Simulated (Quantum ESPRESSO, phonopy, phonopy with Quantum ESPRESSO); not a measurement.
### LiBr (Fm-3m): a volume series of phonon spectra

The structure is cubic, space group Fm-3m (No. 225). Conventional cell: a = 5.310 Å, b = 5.310 Å, c = 5.310 Å, α = 90.00°, β = 90.00°, γ = 90.00°. Li has 6 Br at 2.66 Å nearest. Br has 6 Li at 2.66 Å nearest. Farther neighbours and most contacts between anions are not listed.

```yaml
method: DFT LDA, scalar-relativistic, plane waves, GBRV ultrasoft pseudopotentials
program: Quantum ESPRESSO 7.5, phonopy with Quantum ESPRESSO 4.10.0 / 7.5 and phonopy 4.10.0
settings_of_one_run: cutoff 45 Ry, 6×6×6 k-mesh, fixed occupations, 2×2×2 supercell, supercell k mesh 3×3×3, displacement 0.02 Å
volume_expansion_coefficient_at_300_k: 150.3 1e-6/K
isothermal_bulk_modulus_at_300_k: 26.72 GPa
c_p_at_300_k: 25.74 J/mol-atom/K
grueneisen_parameter_at_300_k: 2.007
mean_mode_grueneisen_parameter_at_300_k: 1.86
```

Near room temperature LiBr expands by 150 × 10⁻⁶/K in volume by LDA, with C_P = 25.7 J/(mol K) per mole of atoms and B_T = 26.7 GPa. The q-mesh is coarse, and the expansion can converge slowly with it.

Measured cost of this study's runs, whether or not they are used above (LDA, LiBr, cutoff 45 Ry), on shared hosts:

| program | run | atoms | k-mesh | supercell | hardware | runs | wall time |
| --- | --- | --- | --- | --- | --- | --- | --- |
| Quantum ESPRESSO's pw.x | SCF | 2 | 6×6×6 | – | 8 MPI ranks of Arm Neoverse V2 | 1 | 1.2 s |
| Quantum ESPRESSO's pw.x | cell relaxation | 2 | 8×8×8 | – | 8 MPI ranks of Arm Neoverse V2 | 1 | 6.4 s |
| Quantum ESPRESSO's pw.x | SCF | 2 | 8×8×8 | – | 8 MPI ranks of Arm Neoverse V2 | 6 | 1.6 to 1.7 s each |
| Quantum ESPRESSO's ph.x | phonons by linear response | 2 | 8×8×8 | – | 8 MPI ranks of Arm Neoverse V2 | 6 | 15 to 16 s each |
| Quantum ESPRESSO's pw.x | SCF | 16 in the unit cell | 3×3×3 | 2×2×2 | 4 MPI ranks of Arm Neoverse V2 | 7 | 26 to 29 s each |

Each time is that of one step. Some steps read the files of earlier runs, which need not all be listed here.

[Logs are printed without paths, hosts, clocks, repeated set-up lines and the standing remarks that a program may print on its own settings, such as how far it seeks lower states.]

[Hosts, paths, dates, database ids (printed as entryN), source tags and the programs' standing remarks are cut or masked in the printed files.]

[A step with changed settings may run another functional than the one named; its input shows which.]
